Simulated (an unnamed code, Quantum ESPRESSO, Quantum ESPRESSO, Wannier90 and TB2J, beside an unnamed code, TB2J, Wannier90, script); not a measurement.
# VSe2: exchange couplings from Wannier functions

Aim: the exchange couplings of VSe2 from a Wannier model by TB2J, checked against a sum over the plane-wave states themselves.

Calculated with Quantum ESPRESSO, Wannier90 and TB2J, beside the unnamed code; PBE, plane waves, collinear spins.

This account leaves out most program logs.

The database entry behind the starting cell differs from later determinations by our own check (c about 0.5 % long), so it need not match the best structure at ambient conditions.

In doubt: couplings from runs with rigid moments are approximate, which would bear on exchange couplings and what follows from them.

**1. Starting point**

It takes space group P-3m1 (No. 164, trigonal). Conventional cell: a = 3.355 Å, b = 3.355 Å, c = 6.134 Å, α = 90.00°, β = 90.00°, γ = 120.00°. V has 6 Se at 2.47 Å nearest. Se has 3 V at 2.47 Å nearest. Farther neighbours and most contacts between anions are not listed.

The cell is taken from the Crystallography Open Database. 

**2. Collinear state**

Isotropic couplings come from the two spin channels of a collinear state, so this run has no spin–orbit coupling. It also sets the energy scale for the windows.

Starting order: parallel moments.

Contents of scf.in:

```
&control
  calculation = 'scf', prefix = 'w', outdir = './tmp', pseudo_dir = './pseudo'
/
&system
  ibrav = 0, nat = 3, ntyp = 2
  ecutwfc = 65
  occupations = 'smearing', smearing = 'fd', degauss = 0.003675
  nbnd = 31
  nspin = 2
  starting_magnetization(1) = 0.231
/
&electrons
  conv_thr = 1e-09, mixing_beta = 0.4, mixing_mode = 'plain', electron_maxstep = 100
/
CELL_PARAMETERS angstrom
 3.35500000 0.00000000 0.00000000
 -1.67750000 2.90551523 0.00000000
 0.00000000 0.00000000 6.13400000
ATOMIC_SPECIES
 V 1.0 V.upf
 Se 1.0 Se.upf
ATOMIC_POSITIONS crystal
 V 0.00000000 0.00000000 0.00000000
 Se 0.33333333 0.66666667 0.25000000
 Se 0.66666667 0.33333333 0.75000000
K_POINTS automatic
 6 6 3 0 0 0
```

Command:

```sh
$ OMP_NUM_THREADS=1 mpirun -n 2 pw.x -nk 2 -in scf.in > scf.out
```

Read from the output:

* Fermi energy: 11.33 eV
* magnetization: 0.63 μB
* absolute magnetization: 0.89 μB

Spin moment in the sphere by atom:

| atom | spin moment in the sphere (μB) |
| --- | --- |
| V1 | 0.645 |
| Se2 | -0.045 |
| Se3 | -0.045 |

The largest moment ends at 0.65 μB, far under the largest typed one.

**3. Non-self-consistent run**

This interface needs every point of a uniform mesh, without symmetry, and many empty states for the outer window.

Contents of nscf.in:

```
&control
  calculation = 'nscf', prefix = 'w', outdir = './tmp', pseudo_dir = './pseudo', verbosity = 'low'
/
&system
  ibrav = 0, nat = 3, ntyp = 2
  ecutwfc = 65
  occupations = 'smearing', smearing = 'fd', degauss = 0.003675
  nbnd = 37
  nspin = 2
  starting_magnetization(1) = 0.231
  nosym = .true., noinv = .true.
/
&electrons
  conv_thr = 1e-09, mixing_beta = 0.4, mixing_mode = 'plain', electron_maxstep = 100, diago_full_acc = .true.
/
CELL_PARAMETERS angstrom
 3.35500000 0.00000000 0.00000000
 -1.67750000 2.90551523 0.00000000
 0.00000000 0.00000000 6.13400000
ATOMIC_SPECIES
 V 1.0 V.upf
 Se 1.0 Se.upf
ATOMIC_POSITIONS crystal
 V 0.00000000 0.00000000 0.00000000
 Se 0.33333333 0.66666667 0.25000000
 Se 0.66666667 0.33333333 0.75000000
K_POINTS crystal
48
 0.0000000000 0.0000000000 0.0000000000 0.02083333
 0.0000000000 0.0000000000 0.3333333333 0.02083333
 0.0000000000 0.0000000000 0.6666666667 0.02083333
 ... (the rest of the uniform mesh)
```

Command:

```sh
$ OMP_NUM_THREADS=1 mpirun -n 2 pw.x -nk 2 -in nscf.in > nscf.out
```

**4. The interface to Wannier90, spin up**

Overlaps and projections are written for Wannier90; the same call with spin_component = 'down' serves the other channel.

Contents of pw2wan.in:

```
&inputpp
  outdir = './tmp', prefix = 'w', seedname = 'w_up'
  write_mmn = .true., write_amn = .true., spin_component = 'up'
/
```

Command:

```sh
$ OMP_NUM_THREADS=1 mpirun -n 2 pw2wannier90.x -in pw2wan.in > pw2wannier90_up.out
```

**5. Wannier90, spin up**

The subspace is chosen for smoothness across the zone with the frozen states kept; with no localisation steps the functions are the projections of the trial orbitals on that subspace.

Contents of w_up.win:

```
num_wann = 14
num_bands = 23
exclude_bands = 1-14
dis_win_max = 25.18
dis_froz_max = 13.33
dis_num_iter = 100
dis_conv_tol = 1e-7
dis_mix_ratio = 0.8
num_iter = 0
conv_tol = 1e-6
conv_window = 4
num_print_cycles = 50
guiding_centres = true
write_hr = true
write_xyz = true
begin projections
f=0.000000,0.000000,0.000000:s;d
f=0.333333,0.666667,0.250000:s;p
f=0.666667,0.333333,0.750000:s;p
end projections
begin unit_cell_cart
ang
 3.35500000 0.00000000 0.00000000
 -1.67750000 2.90551523 0.00000000
 0.00000000 0.00000000 6.13400000
end unit_cell_cart
begin atoms_frac
V 0.00000000 0.00000000 0.00000000
Se 0.33333333 0.66666667 0.25000000
Se 0.66666667 0.33333333 0.75000000
end atoms_frac
mp_grid = 4 4 3
begin kpoints
 0.0000000000 0.0000000000 0.0000000000
 0.0000000000 0.0000000000 0.3333333333
 0.0000000000 0.0000000000 0.6666666667
 ... (the rest of the uniform mesh)
end kpoints
```

Command:

```sh
$ OMP_NUM_THREADS=1 mpirun -n 2 wannier90.x w_up > wannier90_up.out
```

Read from the output:

```yaml
gauge_invariant_spread: 15.40 Å²
diagonal_spread: 0.02346 Å²
off_diagonal_spread: 5.091 Å²
total_spread: 20.52 Å²
```

Interpolated by postw90 (geninterp) along a path through the zone, the model misses the run's bands near the Fermi energy by 21 meV r.m.s. (78 meV at most).

**6. Wannier90, spin down**

w_dn.win is the same file as w_up.win; the overlaps are those of the other spin channel.

Command:

```sh
$ OMP_NUM_THREADS=1 mpirun -n 2 wannier90.x w_dn > wannier90_dn.out
```

Read from the output:

| Quantity | Value |
| --- | --- |
| gauge-invariant spread | 15.23 Å² |
| diagonal spread | 0.02085 Å² |
| off-diagonal spread | 5.116 Å² |
| total spread | 20.36 Å² |

Interpolated by postw90 (geninterp) along a path through the zone, the model misses the run's bands near the Fermi energy by 21 meV r.m.s. (98 meV at most).

**7. Couplings by TB2J, mesh 9×9×5**

TB2J builds Green's functions from the two spin models and rotates the on-site exchange splitting of each magnetic atom.

Command:

```sh
$ OMP_NUM_THREADS=1 wann2J.py --posfile POSCAR --efermi 11.3317 --kmesh 9 9 5 --elements V --prefix_up w_up --prefix_down w_dn --emin -15.9 --nz 60 --rcut 8 --np 1 --output_path TB2J_results > tb2j.out
```

exchange.out, its first lines:

```text
==========================================================================================
Information:
Exchange parameters generated by TB2J 0.9.22
 Input from collinear Wannier90 data.
 Tight binding data from ./.
 Prefix of wannier function files:w_up and w_dn.
Warning: Please check if the noise level of Wannier function Hamiltonian to make sure it is much smaller than the exchange values.

Wannier90 WS interpolation: global ndegen Wigner-Seitz weights (scheme 1).

==========================================================================================
Cell (Angstrom):
3.35500000  0.00000000  0.00000000
-1.67750000  2.90551523  0.00000000
0.00000000  0.00000000  6.13400000

==========================================================================================
Atoms:
(Note: charge and magmoms only count the wannier functions.)
Atom number        x             y             z       w_charge  w_magmom
V1              0.00000000    0.00000000    0.00000000    4.6837    0.8159
Se1            -0.00000000    1.93701015    1.53350000    6.1584   -0.0637
Se2             1.67750000    0.96850508    4.60050000    6.1579   -0.0635
Total                                                    17.0000    0.6887

==========================================================================================
Orbitals used in decomposition:
The name of the orbitals for the decomposition:
V1 : ['orb_1', 'orb_2', 'orb_3', 'orb_4', 'orb_5', 'orb_6']

==========================================================================================
Exchange:
    i      j          R        J_iso(meV)          vector          distance(A)
----------------------------------------------------------------------------------------
   V1    V1    ( -1,   0,   0)  0.7020   (-3.355,  0.000,  0.000)  3.355
J_iso:  0.7020
Combined J tensor (meV) [J = Jiso*I + DMI_antisymmetric + Jani_symmetric]:
[[0.702 0.    0.   ]
 [0.    0.702 0.   ]
 [0.    0.    0.702]]
----------------------------------------------------------------------------------------
   V1    V1    (  1,   0,   0)  0.7020   ( 3.355,  0.000,  0.000)  3.355
J_iso:  0.7020
Combined J tensor (meV) [J = Jiso*I + DMI_antisymmetric + Jani_symmetric]:
[[0.702 0.    0.   ]
 [0.    0.702 0.   ]
 [0.    0.    0.702]]
----------------------------------------------------------------------------------------
   V1    V1    ( -1,  -1,   0)  0.4644   (-1.677, -2.906,  0.000)  3.355
J_iso:  0.4644
Combined J tensor (meV) [J = Jiso*I + DMI_antisymmetric + Jani_symmetric]:
[[0.464 0.    0.   ]
 [0.    0.464 0.   ]
 [0.    0.    0.464]]
----------------------------------------------------------------------------------------
   V1    V1    (  0,  -1,   0)  0.6982   ( 1.677, -2.906,  0.000)  3.355
J_iso:  0.6982
Combined J tensor (meV) [J = Jiso*I + DMI_antisymmetric + Jani_symmetric]:
[[0.698 0.    0.   ]
 [0.    0.698 0.   ]
```

**8. The force theorem without a model**

The same theorem can be summed over the plane-wave states with the whole exchange field, which needs no model and serves as the reference.

Contents of input.yaml:

```yaml
crystal:
  lattice:
    - [3.355, 0.0, 0.0]
    - [-1.6775, 2.9055152297, 0.0]
    - [0.0, 0.0, 6.134]
  atoms:
    - { symbol: V, position: [0.0, 0.0, 0.0], spin: 2.0 }
    - { symbol: Se, position: [0.3333333333, 0.6666666667, 0.25] }
    - { symbol: Se, position: [0.6666666667, 0.3333333333, 0.75] }
magnetization:
  spin_polarized: true
kpoints:
  mp_grid: { grid: [6, 6, 3] }
scf:
  occupations: { method: fermi_dirac, width: 0.1 }
  max_iter: 120
hamiltonian:
  xc: pbe
output:
  eigenstates:
    nscf_kmesh: { grid: [9, 9, 4] }
    top_band: c67
    exchange_couplings: { magnetic: [{ species: V }], moments: rigid }
```

Command:

```sh
$ dft run input.yaml --threads 2 --pin off --max-ram 5120MiB --backend cpu --events-out ev --progress --plain --runs-dir out
```

It took 19 s on 2 threads; peak memory 0.52 GiB.

Both sets by shell (meV; means, or a range where the pairs of a shell differ clearly):

| pair | distance (Å) | pairs | TB2J | without a model |
| --- | --- | --- | --- | --- |
| V-V | 3.355 | 6 | 0.464 to 0.702 | -0.192 |
| V-V | 5.811 | 6 | 1.00 to 1.16 | 0.571 |
| V-V | 6.134 | 2 | 0.378 | 0.170 |
| V-V | 6.710 | 6 | -0.623 to -0.451 | -0.218 |

**9. What came out**

```
J of V-V at 5.811 Å, TB2J (E = −Σ J e·e, ordered pairs) : 1.00 to 1.16 meV
J of V-V at 5.811 Å, without a model                    : 0.571 meV
r.m.s. difference over the listed pairs                 : 159 % of the reference
```

What this shows: For the strongest shell of the reference, V-V at 5.811 Å, TB2J gives 1.00 to 1.16 meV and the sum without a model 0.571 meV; over all listed pairs the two differ by 159 % of the reference (r.m.s.). Bonds that the symmetry of this state makes equal differ in TB2J by up to 20 % of its largest coupling, so the Wannier model or TB2J's handling of it breaks the symmetry, and the couplings can't be used. TB2J takes the on-site part of the exchange splitting and leaves out spin-dependent hoppings, so its couplings hang on the Wannier functions; known faults of TB2J with misplaced Wannier centres can add to a miss. The reference is free of that choice, but its convergence in the mesh wasn't tested. Potentials (norm-conserving and PAW), meshes and smearings (0.05 and 0.1 eV) differ too, and the largest site moments are 0.65 and 0.44 μB. Both rotate rigid moments at a frozen potential, which can miss size and sign. The typed state was kept; it was not shown to be the lowest, and a real sample may order otherwise.

[Logs and program files are shortened in this print: banners, set-up blocks, solver, clock and traceback lines can be left out without a mark of their own.]

[Logs are printed without paths, hosts, clocks, repeated set-up lines and the standing remarks that a program may print on its own settings, such as how far it seeks lower states.]

[Hosts, paths, dates, database ids (printed as entryN), source tags and the programs' standing remarks are cut or masked in the printed files.]

[Where a cell is said to come from a database of computed structures, the database is the Materials Project.]

[Lattice constants of own cells that a recipe calls measured were typed without a cited source.]

[This study's Quantum ESPRESSO runs used version 7.5.]
